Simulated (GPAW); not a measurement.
# K2S: convergence and level of theory in optics

Settings are changed, step by step, from a base run on K2S.

Calculated with GPAW 26.7.0; DFT, PBE, plane-wave PAW (GPAW data sets), scalar-relativistic, RPA, optical limit.

This is a report of a sequence of runs, with most program output left out.

## Step 1: The starting structure

Symmetry: Fm-3m, No. 225, cubic system. Conventional cell: a = 7.391 Å, b = 7.391 Å, c = 7.391 Å, α = 90.00°, β = 90.00°, γ = 90.00°. Nearest to K lie 4 S at 3.20 Å. S has 8 K at 3.20 Å nearest. Farther neighbours and most contacts between anions are not listed.

## Step 2: Ground state

The self-consistent density comes first; it also tells whether there is a gap, which decides the occupations and the need for a Drude term.

This step: DFT, PBE, plane-wave PAW (GPAW data sets), scalar-relativistic, ground state (GPAW 26.7.0).

gs.py reads:

```python
from ase import Atoms
from ase.dft.bandgap import bandgap
from gpaw import GPAW, PW, FermiDirac

atoms = Atoms(['K', 'K', 'S'],
              cell=[[0.000000000000, 3.695500000000, 3.695500000000],
                    [3.695500000000, 0.000000000000, 3.695500000000],
                    [3.695500000000, 3.695500000000, 0.000000000000]],
              scaled_positions=[[0.750000000000, 0.750000000000, 0.750000000000],
                                [0.250000000000, 0.250000000000, 0.250000000000],
                                [0.000000000000, 0.000000000000, 0.000000000000]],
              pbc=[True, True, True])
atoms.calc = GPAW(mode=PW(500), xc='PBE', kpts={'size': (5, 5, 5), 'gamma': True},
                  occupations=FermiDirac(0.05), maxiter=150, txt='gs.txt')
print('energy (eV)', atoms.get_potential_energy())
print('Fermi level (eV)', atoms.calc.get_fermi_level())
print('valence electrons', atoms.calc.get_number_of_electrons())
print('gap (eV)', bandgap(atoms.calc, output=None)[0])
print('direct gap (eV)', bandgap(atoms.calc, direct=True, output=None)[0])
atoms.calc.write('gs.gpw')
```

Started as:

```sh
$ OMP_NUM_THREADS=1 python gs.py
```

Elapsed: 6.9 s, on 1 thread of Arm Neoverse V2, shared host; peak memory 0.15 GiB.

Read-outs, printed or worked out from the files:

- energy: -9.756 eV
- Fermi energy: 2.719 eV
- gap on the k-mesh: 2.407 eV
- direct gap on the mesh: 2.595 eV
- electrons: 24

There is a gap, 2.41 eV on this mesh (points off the mesh can give less), so no carriers' term is needed.

## Step 3: Bands for the response

The response needs many more empty bands than the density does.

This step: DFT, PBE, plane-wave PAW (GPAW data sets), scalar-relativistic, bands at fixed density (GPAW 26.7.0).

nscf.py reads:

```python
from ase.dft.bandgap import bandgap
from gpaw import GPAW, FermiDirac

calc = GPAW('gs.gpw').fixed_density(kpts={'size': (8, 8, 8), 'gamma': True}, nbands=66, convergence={'bands': 60},
                                    occupations=FermiDirac(0.001), txt='nscf.txt')
print('gap (eV)', bandgap(calc, output=None)[0])
print('direct gap (eV)', bandgap(calc, direct=True, output=None)[0])
print('top band over the Fermi level (eV)', min(calc.get_eigenvalues(kpt=k)[59] for k in range(len(calc.get_ibz_k_points()))) - calc.get_fermi_level())
calc.write('full.gpw', mode='all')
```

Started as:

```sh
$ OMP_NUM_THREADS=1 python nscf.py
```

Wall time 1.8 min (1 thread); peak memory 0.25 GiB.

This step gave:

```
gap on the k-mesh : 2.398 eV
```

## Step 4: Dielectric function, RPA

Local fields let the induced charge screen the field inside the cell, which as a rule lowers ε, most along directions where the density is uneven.

This step: DFT, PBE, plane-wave PAW (GPAW data sets), scalar-relativistic, RPA, optical limit (GPAW 26.7.0).

df.py reads:

```python
from gpaw.response.df import DielectricFunction

df = DielectricFunction('full.gpw', frequencies={'type': 'nonlinear', 'domega0': 0.03, 'omega2': 8},
                        ecut=60,
                        eta=0.1,
                        nbands=60,
                        txt='df.txt')
for direction in ['x']:
    df.get_dielectric_function(xc='RPA', direction=direction, filename=f'df_{direction}.csv')
```

Started as:

```sh
$ OMP_NUM_THREADS=1 python df.py
```

Run time: 18 s. Hardware: 1 thread; peak memory 0.51 GiB.

Read-outs, printed or worked out from the files:

| Quantity | Value |
| --- | --- |
| electronic dielectric constant ε∞, mean over x, y and z (by symmetry where fewer were run) | 2.804 |
| main peak of Im epsilon, first axis | 8.985 eV |
| centre of weight of the strongest loss peak in the window | 10.17 eV |

The Im ε, E ∥ x has structure finer than the step of the table below, so its rows give means over 0.5 eV, whole bins alone (the curve runs from 0 to 21.9 eV). Peaks (eV: height): 3.55: 1.64, 4.33: 2.7, 5.56: 2.88, 8.96: 3.00, 12.02: 0.835, 18.16: 0.792.

Values under the direct gap are tails of Lorentzian lines. Table of Im ε, E ∥ x by photon energy; means over each step:

```tsv
photon energy (eV)	Im ε, E ∥ x
0.5	0.00605
1.0	0.0134
1.5	0.0244
2.0	0.0483
2.5	0.196
3.0	0.749
3.5	1.22
4.0	1.94
4.5	1.92
5.0	0.684
5.5	2.48
6.0	2.49
6.5	2.32
7.0	1.36
7.5	1.33
8.0	1.45
8.5	2.10
9.0	2.61
9.5	1.41
10.0	0.797
10.5	0.386
11.0	0.267
11.5	0.551
12.0	0.763
12.5	0.627
13.0	0.535
13.5	0.553
14.0	0.638
14.5	0.618
15.0	0.755
15.5	0.732
16.0	0.619
16.5	0.499
17.0	0.369
17.5	0.264
18.0	0.648
18.5	0.759
19.0	0.655
19.5	0.507
20.0	0.560
20.5	0.631
21.0	0.696
21.5	0.549
```

## Step 5: ALDA kernel

ALDA on top of RPA lets exchange and correlation respond too.

This step: DFT, PBE, plane-wave PAW (GPAW data sets), scalar-relativistic, linear-response TDDFT with the ALDA kernel, optical limit (GPAW 26.7.0).

Changes to df.py since step 4:

```diff
@@ -8,2 +8,2 @@
 for direction in ['x']:
-    df.get_dielectric_function(xc='RPA', direction=direction, filename=f'df_{direction}.csv')
+    df.get_dielectric_function(xc='ALDA', direction=direction, filename=f'df_{direction}.csv')
```

Started as:

```sh
$ OMP_NUM_THREADS=1 python df.py
```

The job ended after 22 s (1 thread; peak memory 1.1 GiB).

This step gave:

* electronic dielectric constant ε∞, mean over x, y and z (by symmetry where fewer were run): 3.039
* main peak of Im epsilon, first axis: 5.512 eV
* centre of weight of the strongest loss peak in the window: 9.908 eV

The Im ε has structure finer than the step of the table below, so its rows give means over 1 eV, whole bins alone (the curve runs from 0 to 21.9 eV). Peaks (eV: height): base run 3.6: 1.64, 4.3: 2.7, 5.6: 2.88, 9.0: 3.00, 12.0: 0.835, 18.2: 0.792; ALDA kernel 3.6: 2.15, 4.0: 3.10, 5.5: 3.48, 8.6: 2.98, 12.0: 0.903, 21.1: 0.950.

The runs together. Im ε against photon energy; means over each step:

```tsv
photon energy (eV)	base run	ALDA kernel
1	0.0138	0.0167
2	0.0593	0.0728
3	0.704	0.904
4	1.93	2.37
5	1.22	1.44
6	2.56	2.92
7	1.57	1.60
8	1.51	1.96
9	2.30	2.10
10	0.808	0.601
11	0.341	0.367
12	0.701	0.755
13	0.547	0.672
14	0.598	0.656
15	0.748	0.754
16	0.603	0.513
17	0.366	0.363
18	0.594	0.742
19	0.644	0.700
20	0.566	0.671
21	0.658	0.829
```

ε∞ goes from 2.80 to 3.04, the main peak, at 8.99 eV before, now lies at 5.51 eV and the centre of weight of the strongest loss peak goes from 10.2 to 9.91 eV, at about the same cost with the bands' step included (this step alone took 22 s, against 18 s).

## Step 6: What came out

- electronic dielectric constant ε∞, mean over x, y and z (by symmetry where fewer were run) (RPA): 2.80
- main peak of Im epsilon, first axis: 8.99 eV
- centre of weight of the strongest loss peak in the window, first axis: 10.2 eV

ε∞ moves in “ALDA kernel” (+8 %). On the mesh the gap is 2.40 eV and the least direct gap 2.60 eV, so on this mesh the band edges lie at different points. In the base spectrum excitons and phonon-assisted transitions are missing; PBE gaps are as a rule too small, which pulls the onset down and ε∞ up. The sum runs over mesh points, so small or evenly spaced maxima can still be ripples of the mesh.

[Machine, clock and banner lines and Python warnings are left out of the logs.]

[Logs are printed without paths, hosts, clocks, repeated set-up lines and the standing remarks that a program may print on its own settings, such as how far it seeks lower states.]

[Hosts, paths, dates, database ids (printed as entryN), source tags and the programs' standing remarks are cut or masked in the printed files.]
